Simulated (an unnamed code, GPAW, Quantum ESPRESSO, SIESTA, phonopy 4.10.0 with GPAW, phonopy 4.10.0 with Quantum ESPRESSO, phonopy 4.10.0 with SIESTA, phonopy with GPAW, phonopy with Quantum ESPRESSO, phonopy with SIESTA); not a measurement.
## ZnS (F-43m): zone-centre modes from displaced atoms

Is this structure of ZnS (F-43m) stable at the zone centre, and do the programs agree?

Method: DFT PBE, scalar-relativistic, plane waves, PAW (first level), in the unnamed code.

The experiments to compare with:

“On the Surface Hardening of Zinc Sulfide Windows by Gallium Sulfide” (2024, pmc:11595366) reports for ZnS, sphalerite (zinc blende), by powder X-ray diffraction (untreated commercial multispectral-grade CVD/HIP polycrystalline window): lattice constant a (cubic a, untreated; bracketed figure appears to be the next digit …) 5.411 Å [commercial polycrystalline ceramic window; bracketed digit ambiguous (next digit or …].

For ZnS, zincblende (literature value, sample not described, 19 K), “Electronic, vibrational, and thermodynamic properties of ZnS (zincblende and rocksalt structure)” (2009, arxiv:0911.5022) quotes earlier work: band gap (direct gap E0 at Gamma) 3.85 eV [literature value at 19 K; includes electron-phonon renormalization, which the paper puts …].

This is a report of a sequence of runs, with most program output left out.

The database entry behind the starting cell differs from later determinations by our own check (about 0.1 % short), so it need not match the best structure at ambient conditions.

### Step 1. Set-up

The structure is cubic, space group F-43m (No. 216). Conventional cell: a = 5.404 Å, b = 5.404 Å, c = 5.404 Å, α = 90.00°, β = 90.00°, γ = 90.00°. Zn has 4 S at 2.34 Å nearest. Nearest to S lie 4 Zn at 2.34 Å. Farther neighbours and most contacts between anions are not listed.

### Step 2. A first look

A cheap run with smearing and empty bands tells whether the crystal has a gap, which sets the smearing width and the k meshes later on.

The input, input.yaml:

```yaml
crystal:
  lattice:
    - [-2.702, 0.0, 2.702]
    - [0.0, 2.702, 2.702]
    - [-2.702, 2.702, 0.0]
  atoms:
    - { symbol: Zn, position: [0.25, 0.25, 0.25] }
    - { symbol: S, position: [0.0, 0.0, 0.0] }
kpoints:
  mp_grid: { grid: [6, 6, 6] }
hamiltonian:
  xc: pbe
scf:
  occupations: { method: gaussian, width: 0.1 }
output:
  forces: true
  stress: true
  eigenvalues: true
```

The run is started by

```sh
$ dft run input.yaml --threads 2 --pin off --max-ram 5120MiB --backend cpu --events-out ev --progress --plain --runs-dir out
```

It took 1.5 s on 2 threads of AMD EPYC 9R14 (Zen 4), shared host; peak memory 0.35 GiB.

Worked out from the results:

```yaml
pressure: 1.617 GPa
gap_on_the_k_mesh: 2.108 eV
volume_per_atom: 19.73 Å³
```

A gap of 2.1 eV opens on this mesh, so the crystal is taken as an insulator; the start stands at 1.6 GPa.

### Step 3. Relaxation

Harmonic phonons need atoms free of forces, and the cell at zero pressure is wanted, so the reference level first brings cell and atoms to rest.

input.yaml, the sections that differ from step 2:

```yaml
kpoints:
  mp_grid: { grid: [8, 8, 8] }
scf:
  occupations: { method: gaussian, width: 0.02 }
relax:
  adjacent_minimum: "off"
  f_tol: 0.005
  max_steps: 80
  cell: { stress_tol: 0.05 }
# crystal, hamiltonian, output: as in step 2
```

Run time: 2.3 s. Hardware: 2 threads; peak memory 0.39 GiB; 4.2 s of CPU time.

Relaxation path:

| step | energy less that of the first step (eV) | largest force component (eV/Å) | pressure (GPa) | volume (Å³) |
| --- | --- | --- | --- | --- |
| 1 | 0.0000 | 0.0000 | 1.60 | 39.45 |
| 2 | -0.0033 | 0.0000 | 0.68 | 39.94 |
| 3 | -0.0039 | 0.0000 | 0.02 | 40.31 |
| 4* | -0.0043 | 0.0000 | 0.02 | 40.31 |

Relaxation steps marked * repeat the geometry before them on a plane-wave basis chosen anew for their cell, so energy and pressure can jump there.

The run keeps the 24 symmetry operations that it works with, so distortions that break them were not tested.

| conventional cell, symmetrised | before | after | change |
| --- | --- | --- | --- |
| a (Å) | 5.404 | 5.443 | +0.7 % |
| b (Å) | 5.404 | 5.443 | +0.7 % |
| c (Å) | 5.404 | 5.443 | +0.7 % |
| volume (Å³/atom) | 19.73 | 20.16 | +2.2 % |

Final coordinates:

```xyz
2
Lattice="-2.7215 0.0000 2.7215 0.0000 2.7215 2.7215 -2.7215 2.7215 0.0000" Properties=species:S:1:pos:R:3 pbc="T T T"
Zn   -1.3607    1.3607    1.3607
S     0.0000    0.0000    0.0000
```

Worked out from the results:

| Property | Result |
| --- | --- |
| pressure | 0.02341 GPa |
| gap on the k-mesh | 2.016 eV |
| volume per atom | 20.16 Å³ |

### Step 4. Tight relaxation

Linear response wants forces and stress near zero, so the relaxation is tightened. Mesh or smearing change with it, which can move the cell a little.

input.yaml, the sections that differ from step 3:

```yaml
crystal:
  lattice:
    - [-2.7214990759, 0.0, 2.7214990759]
    - [0.0, 2.7214990759, 2.7214990759]
    - [-2.7214990759, 2.7214990759, 0.0]
  atoms:
    - { symbol: Zn, position: [0.25, 0.25, 0.25] }
    - { symbol: S, position: [0.0, 0.0, 0.0] }
scf:
  occupations: { method: fixed }
relax:
  adjacent_minimum: "off"
  f_tol: 0.001
  max_steps: 60
  cell: { stress_tol: 0.01 }
# kpoints, hamiltonian, output: as in step 3
```

Wall time 2.1 s (2 threads); peak memory 0.38 GiB.

Little changed from the start: no atom moved by 0.005 Å and no cell edge by 0.1 %.

Numbers from this step:

| Quantity | Value |
| --- | --- |
| pressure | 1.46e-4 GPa |
| gap on the k-mesh | 2.015 eV |

The pressure is down to 1.5e-4 GPa, small enough for phonons.

### Step 5. Reference phonons by linear response

Linear response needs no supercell and no finite shift, so it serves as the reference. The response to a field is asked too, for the Born charges and infrared strengths.

input.yaml, the sections that differ from step 4:

```yaml
crystal:
  lattice:
    - [-2.7218044871, 0.0, 2.7218044871]
    - [0.0, 2.7218044871, 2.7218044871]
    - [-2.7218044871, 2.7218044871, 0.0]
  atoms:
    - { symbol: Zn, position: [0.25, 0.25, 0.25] }
    - { symbol: S, position: [0.0, 0.0, 0.0] }
output:
  eigenvalues: true
phonons:
  method: dfpt
  dielectric: true
  rigid_motions: translations
# kpoints, hamiltonian, scf: as in step 4
# relax: removed
```

It took 14 s on 2 threads; peak memory 0.58 GiB.

Numbers from this step:

| Quantity | Value |
| --- | --- |
| sum-rule residual before enforcement | 3.77e-4 eV/Å² |
| miss of the charge sum rule | 4.16e-4 e |
| estimated error of the dielectric tensor | 0.01586 |
| estimated error of the Born charges | 0.01270 e |
| highest optical zone-centre mode (no LO-TO term) | 260.0 cm⁻¹ |
| lowest optical zone-centre mode | 260.0 cm⁻¹ |
| mean high-frequency dielectric constant | 5.948 |
| largest Born charge in size (third of the trace) | 2.024 e |
| mean static dielectric constant | 9.383 |
| highest mode moved by the LO-TO term | 326.6 cm⁻¹ |

No LO-TO term; unit eigenvectors of the mass-weighted matrix. The modes at Γ (shares of kinetic energy by element, %):

| mode | frequency (cm⁻¹) | symmetry | Zn % | S % |
| --- | --- | --- | --- | --- |
| 1 | 0.0 | T2 | 67 | 33 |
| 2 | 0.0 | T2 | 67 | 33 |
| 3 | 0.0 | T2 | 67 | 33 |
| 4 | 260.0 | T2 | 33 | 67 |
| 5 | 260.0 | T2 | 33 | 67 |
| 6 | 260.0 | T2 | 33 | 67 |

Displacements in mode 4 (260.0 cm⁻¹), the largest set to 1:
```
Zn1  0.00  0.00 -0.49
S2   0.00  0.00  1.00
```

Transverse modes. Infrared lines, with heights relative to the strongest:

| position (cm⁻¹) | label | IR intensity ((D/Å)²/amu), degenerate modes summed, relative |
| --- | --- | --- |
| 260 | T2 | 100 |

The lowest optical mode at Γ lies at 260 cm⁻¹.

### Step 6. Displaced cells, Quantum ESPRESSO PBE

At the zone centre all cells move alike, so single atoms of the unit cell are moved, by 0.03 Å along the few directions that symmetry leaves unlike. Plane waves with SSSP efficiency potentials: the basis doesn't move with the atoms and converges with the cutoff.

This step: DFT PBE, scalar-relativistic, plane waves, SSSP efficiency pseudopotentials (Quantum ESPRESSO 7.5).

The input, forces.py:

```python
import os
import numpy as np
from ase.io import read, write
from ase.calculators.espresso import Espresso, EspressoProfile
from glob import glob

def calculator(label):
    return Espresso(profile=EspressoProfile(command='mpirun -n 2 pw.x -nk 2', pseudo_dir=os.path.abspath('pseudo')), directory=label,
                    pseudopotentials={'Zn': 'Zn.upf', 'S': 'S.upf'}, kpts=(8, 8, 8),
                    input_data=dict(ecutwfc=60.0, ecutrho=480.0, occupations='smearing', smearing='gaussian', degauss=0.002, conv_thr=1e-10,
                                    mixing_beta=0.7, electron_maxstep=200, tprnfor=True, tstress=False))

forces = []
for name in sorted(glob('POSCAR-*')):
    atoms = read(name, format='vasp')
    atoms.calc = calculator(name.replace('POSCAR', 'disp'))
    forces.append(atoms.get_forces())
    print(name, 'energy', round(atoms.get_potential_energy(), 6), 'eV  largest force', round(float(abs(forces[-1]).max()), 5), 'eV/A', flush=True)
np.save('forces.npy', np.array(forces))
```

The input, POSCAR:

```
Zn S 
 1.0000000000000000
    -2.7218044870743676    0.0000000000000000    2.7218044870743676
     0.0000000000000000    2.7218044870743676    2.7218044870743676
    -2.7218044870743676    2.7218044870743676    0.0000000000000000
 Zn  S  
   1   1
Direct
  0.2500000000000000  0.2500000000000000  0.2500000000000000
  0.0000000000000000 -0.0000000000000000  0.0000000000000000
```

The input, displace.py:

```python
import phonopy
from phonopy.interface.calculator import read_crystal_structure, write_supercells_with_displacements

cell, info = read_crystal_structure('POSCAR', interface_mode='vasp')
ph = phonopy.Phonopy(cell, supercell_matrix=[1, 1, 1], primitive_matrix='P')
ph.generate_displacements(distance=0.03)
write_supercells_with_displacements('vasp', ph.supercell, ph.supercells_with_displacements)
ph.save('phonopy_disp.yaml')
print(len(ph.supercells_with_displacements), 'displaced supercells of', len(ph.supercell), 'atoms')
```

The run is started by

```sh
$ python displace.py
$ python forces.py
```

The largest force component is 0.11 eV/Å.

### Step 7. From forces to phonons, Quantum ESPRESSO PBE

Forces over shifts give the constants, symmetry fills in the rest, and the drift of the forces is removed so that the acoustic modes vanish at Γ.

The input, phonons.py:

```python
import numpy as np
import phonopy

ph = phonopy.load('phonopy_disp.yaml', produce_fc=False, is_nac=False)
f = np.load('forces.npy')
ph.forces = f - f.mean(axis=1, keepdims=True)
ph.produce_force_constants()
ph.symmetrize_force_constants()
ph.run_qpoints([[0, 0, 0]])
print('THz', np.round(ph.qpoints.frequencies[0], 3))
ph.set_irreps([0, 0, 0], degeneracy_tolerance=0.05)
ph.show_irreps()
```

The run is started by

```sh
$ python phonons.py
```

Numbers from this step:

```yaml
highest_optical_zone_centre_mode_no_lo_to_term: 260.7 cm⁻¹
lowest_optical_zone_centre_mode: 260.7 cm⁻¹
```

No LO-TO term; unit eigenvectors of the mass-weighted matrix. The modes at Γ (shares of kinetic energy by element, %):

| mode | frequency (cm⁻¹) | symmetry | Zn % | S % |
| --- | --- | --- | --- | --- |
| 1 | 0.0 | T2 | 67 | 33 |
| 2 | 0.0 | T2 | 67 | 33 |
| 3 | 0.0 | T2 | 67 | 33 |
| 4 | 260.7 | T2 | 33 | 67 |
| 5 | 260.7 | T2 | 33 | 67 |
| 6 | 260.7 | T2 | 33 | 67 |

The highest optical mode goes from 260.0 cm⁻¹ in the first level to 260.7 cm⁻¹ in the same cell.

### Step 8. The two compared: unnamed-code PBE and Quantum ESPRESSO PBE SSSP efficiency 60

Modes are matched by rank at each shared wavevector, so modes of unlike symmetry can be paired where their order differs.

Numbers from this step:

| Quantity | Value |
| --- | --- |
| root-mean-square difference | 0.65 cm⁻¹ |
| largest difference | 0.65 cm⁻¹ |

Mode numbers are those of the first run; the acoustic modes at Γ are left out. Frequencies side by side, by row:

| q (reciprocal lattice) | mode | unnamed-code PBE (cm⁻¹) | Quantum ESPRESSO PBE SSSP efficiency 60 (cm⁻¹) |
| --- | --- | --- | --- |
| 0 0 0 | 4 | 260 | 260.7 |
| 0 0 0 | 5 | 260 | 260.7 |
| 0 0 0 | 6 | 260 | 260.7 |

The largest difference on the solved modes is 0.65 cm⁻¹, 0.25 % of the first level's highest frequency.

### Step 9. Forces on displaced atoms, GPAW PBE

Plane waves don't move with the atoms and converge with the cutoff; the PAW setups add fixed atomic parts.

This step: DFT PBE, scalar-relativistic, plane waves, GPAW PAW setups (GPAW 26.7.0).

The input, forces.py:

```python
import os
import numpy as np
from ase.io import read, write
from gpaw import GPAW, PW, FermiDirac
from glob import glob
from ase.parallel import parprint, world

def calculator(label):
    return GPAW(mode=PW(600), xc='PBE', kpts={'size': (8, 8, 8), 'gamma': True}, occupations=FermiDirac(0.01),
                convergence={'forces': 1e-4, 'density': 1e-7}, maxiter=200, txt=label + '.txt')

forces = []
for name in sorted(glob('POSCAR-*')):
    atoms = read(name, format='vasp')
    atoms.calc = calculator(name.replace('POSCAR', 'disp'))
    forces.append(atoms.get_forces())
    parprint(name, 'energy', round(atoms.get_potential_energy(), 6), 'eV  largest force', round(float(abs(forces[-1]).max()), 5), 'eV/A', flush=True)
if world.rank == 0:
    np.save('forces.npy', np.array(forces))
```

POSCAR is that of step 6.

displace.py is that of step 6.

The run is started by

```sh
$ python displace.py
$ mpirun -n 2 gpaw python forces.py
```

Numbers from this step:

```yaml
net_force_left_over_by_displaced_cell: 0, 0 eV/Å
```

The largest force component is 0.12 eV/Å.

### Step 10. From forces to phonons, GPAW PBE

phonons.py is that of step 7.

The run is started by

```sh
$ python phonons.py
```

Numbers from this step:

```yaml
highest_optical_zone_centre_mode_no_lo_to_term: 263.6 cm⁻¹
lowest_optical_zone_centre_mode: 263.6 cm⁻¹
```

No LO-TO term; unit eigenvectors of the mass-weighted matrix. The modes at Γ (shares of kinetic energy by element, %):

| mode | frequency (cm⁻¹) | symmetry | Zn % | S % |
| --- | --- | --- | --- | --- |
| 1 | 0.0 | T2 | 67 | 33 |
| 2 | 0.0 | T2 | 67 | 33 |
| 3 | 0.0 | T2 | 67 | 33 |
| 4 | 263.6 | T2 | 33 | 67 |
| 5 | 263.6 | T2 | 33 | 67 |
| 6 | 263.6 | T2 | 33 | 67 |

The highest optical mode goes from 260 cm⁻¹ in the first level to 264 cm⁻¹ in the same cell.

### Step 11. Side by side: unnamed-code PBE and GPAW PBE 600

Worked out from the results:

* root-mean-square difference: 3.6 cm⁻¹
* largest difference: 3.6 cm⁻¹

Optical modes, paired by symmetry label. Frequencies side by side, by row:

| q (reciprocal lattice) | mode | unnamed-code PBE (cm⁻¹) | GPAW PBE 600 (cm⁻¹) |
| --- | --- | --- | --- |
| 0 0 0 | 4 | 260 | 263.6 |
| 0 0 0 | 5 | 260 | 263.6 |
| 0 0 0 | 6 | 260 | 263.6 |

The largest difference on the solved modes is 3.6 cm⁻¹, 1.4 % of the first level's highest frequency, on a mode that goes from 260 to 264 cm⁻¹.

### Step 12. Displaced cells, SIESTA PBE TZP

Strictly confined atomic orbitals (TZP) keep the basis small; forces then carry an error of the basis and a ripple from the real-space grid.

This step: DFT PBE, numerical atomic orbitals (TZP), PseudoDojo norm-conserving pseudopotentials converted to PSML (SIESTA 5.4.2).

The input, forces.py:

```python
import os
import numpy as np
from ase.io import read, write
from ase.units import Rydberg
from ase.calculators.siesta import Siesta
from ase.calculators.siesta.parameters import Species
from glob import glob

def calculator(label):
    return Siesta(label='siesta', directory=label, command='mpirun -n 2 siesta < PREFIX.fdf > PREFIX.out', xc='PBE', basis_set='TZP',
                  energy_shift=0.002 * Rydberg, mesh_cutoff=800 * Rydberg, spin='non-polarized', pseudo_path=os.path.abspath('pseudo'), symlink_pseudos=True,
                  species=[Species(symbol=e, basis_set='TZP', pseudopotential=e + '.psml') for e in ['Zn', 'S']],
                  fdf_arguments={'kgrid.MonkhorstPack': ['8 0 0 0.0', '0 8 0 0.0', '0 0 8 0.0'], 'SCF.DM.Tolerance': 1e-6, 'MaxSCFIterations': 200, 'SCF.MustConverge': True,
                                 'ElectronicTemperature': '0.01 eV', 'SCF.Mixer.Weight': 0.2, 'SCF.Mixer.History': 8, 'Diag.ParallelOverK': True,
                                 'Grid.CellSampling': ['0.5 0.5 0.0', '0.5 0.0 0.5', '0.0 0.5 0.5']})

forces = []
for name in sorted(glob('POSCAR-*')):
    atoms = read(name, format='vasp')
    atoms.calc = calculator(name.replace('POSCAR', 'disp'))
    forces.append(atoms.get_forces())
    print(name, 'energy', round(atoms.get_potential_energy(), 6), 'eV  largest force', round(float(abs(forces[-1]).max()), 5), 'eV/A', flush=True)
np.save('forces.npy', np.array(forces))
```

POSCAR is that of step 9.

displace.py is that of step 9.

The run is started by

```sh
$ python displace.py
$ python forces.py
```

Worked out from the results:

* net force left over, by displaced cell: 5.50e-4, 3.40e-4 eV/Å

The largest force component is 0.13 eV/Å.

### Step 13. From forces to phonons, SIESTA PBE TZP

phonons.py is that of step 10.

The run is started by

```sh
$ python phonons.py
```

Worked out from the results:

```yaml
highest_optical_zone_centre_mode_no_lo_to_term: 276.3 cm⁻¹
lowest_optical_zone_centre_mode: 276.3 cm⁻¹
```

No LO-TO term; unit eigenvectors of the mass-weighted matrix. Modes at Γ, with each element's share of the kinetic energy:

| mode | frequency (cm⁻¹) | symmetry | Zn % | S % |
| --- | --- | --- | --- | --- |
| 1 | 0.0 | T2 | 67 | 33 |
| 2 | 0.0 | T2 | 67 | 33 |
| 3 | 0.0 | T2 | 67 | 33 |
| 4 | 276.3 | T2 | 33 | 67 |
| 5 | 276.3 | T2 | 33 | 67 |
| 6 | 276.3 | T2 | 33 | 67 |

The highest optical mode goes from 260 cm⁻¹ in the first level to 276 cm⁻¹ in the same cell.

### Step 14. Side by side: unnamed-code PBE and SIESTA PBE TZP

Worked out from the results:

```yaml
root_mean_square_difference: 16.3 cm⁻¹
largest_difference: 16.3 cm⁻¹
```

Optical modes, paired by symmetry label. Frequencies side by side, by row:

| q (reciprocal lattice) | mode | unnamed-code PBE (cm⁻¹) | SIESTA PBE TZP (cm⁻¹) |
| --- | --- | --- | --- |
| 0 0 0 | 4 | 260 | 276.3 |
| 0 0 0 | 5 | 260 | 276.3 |
| 0 0 0 | 6 | 260 | 276.3 |

The largest difference on the solved modes is 16.3 cm⁻¹, 6.3 % of the first level's highest frequency, on a mode that goes from 260 to 276 cm⁻¹.

### Step 15. The ladder

Results are set side by side.

Optical modes at the zone centre, no LO-TO term. Levels:

| level | volume (Å³/atom) | highest (cm⁻¹) | median (cm⁻¹) | lowest optical (cm⁻¹) | imaginary modes | CPU time (s) |
| --- | --- | --- | --- | --- | --- | --- |
| unnamed-code PBE | 20.16 | 260 | 260 | 260 | 0 | 26.9 |
| Quantum ESPRESSO PBE SSSP efficiency 60 | 20.16 | 260.7 | 260.7 | 260.7 | 0 | – |
| GPAW PBE 600 | 20.16 | 263.6 | 263.6 | 263.6 | 0 | – |
| SIESTA PBE TZP | 20.16 | 276.3 | 276.3 | 276.3 | 0 | – |

The highest mode spans 260.0 to 276.3 cm⁻¹ over the rows.

### Step 16. What came out

- space group after relaxation: F-43m
- volume per atom: 20.2 Å³
- gap on the k-mesh: 2.01 eV
- highest and lowest optical mode, unnamed-code PBE: 260 and 260 cm⁻¹
- highest and lowest optical mode, Quantum ESPRESSO PBE SSSP efficiency 60: 261 and 261 cm⁻¹
- highest and lowest optical mode, GPAW PBE 600: 264 and 264 cm⁻¹
- highest and lowest optical mode, SIESTA PBE TZP: 276 and 276 cm⁻¹
- highest optical zone-centre mode (no LO-TO term) (first level): 260.0 cm⁻¹

**Reading.** With unnamed-code PBE the optical modes of ZnS at the zone centre lie at 260 cm⁻¹, so it is stable at Γ. Without the LO-TO term the highest polar mode is the transverse one. In the first level's cell, Quantum ESPRESSO PBE SSSP efficiency 60 misses unnamed-code PBE by 0.25 %, and SIESTA PBE TZP, the farthest, misses it by 6.3 % of its highest frequency (root mean square). Of the further levels Quantum ESPRESSO PBE SSSP efficiency 60 and GPAW PBE 600 stand closest, 1.1 % apart by the same measure. The unnamed code's log warns that its response is not converged in the k mesh. Where modes are paired by rank, a crossing of modes can hide larger changes than these shares show. No row of the table has an imaginary mode at the zone centre; other wavevectors were not solved. No LO-TO term was added to the displaced-cell results, so polar modes near Γ lack their splitting. These are harmonic frequencies at zero temperature: anharmonic shifts and linewidths and thermal expansion are left out. The unnamed code's log warns that force constants on this k mesh are to be taken as unconverged.

Calculation against experiment:

| quantity | measured | PBE |
| --- | --- | --- |
| lattice constant a (Å) | 5.411 | 5.444 (+0.6 %) |
| band gap (direct gap) (eV) | 3.85 | 2.01 (-1.84 eV) |

Measured values from pmc:11595366 (2024) and arxiv:0911.5022 (2009).

Verdict: The lattice constant a is off by +0.6 %: good agreement. The band gap is off by -1.84 eV: a clear miss. Local and semilocal functionals usually give gaps below the measured ones. Zero-point and thermal motion shift the measured gap. The grades are ours: good and fair within 0.7 and 1.5 % for the lattice constant a. Zero-point motion and thermal expansion are not in the computed lattice constants. As a rule both would widen the computed cell, so the excess over experiment is if anything larger than shown. Limits of convergence are named above.

[Host names and launcher messages were left out of these logs when they were recorded.]

[Logs are printed without paths, hosts, clocks, repeated set-up lines and the standing remarks that a program may print on its own settings, such as how far it seeks lower states.]

[Hosts, paths, dates, database ids (printed as entryN), source tags and the programs' standing remarks are cut or masked in the printed files.]
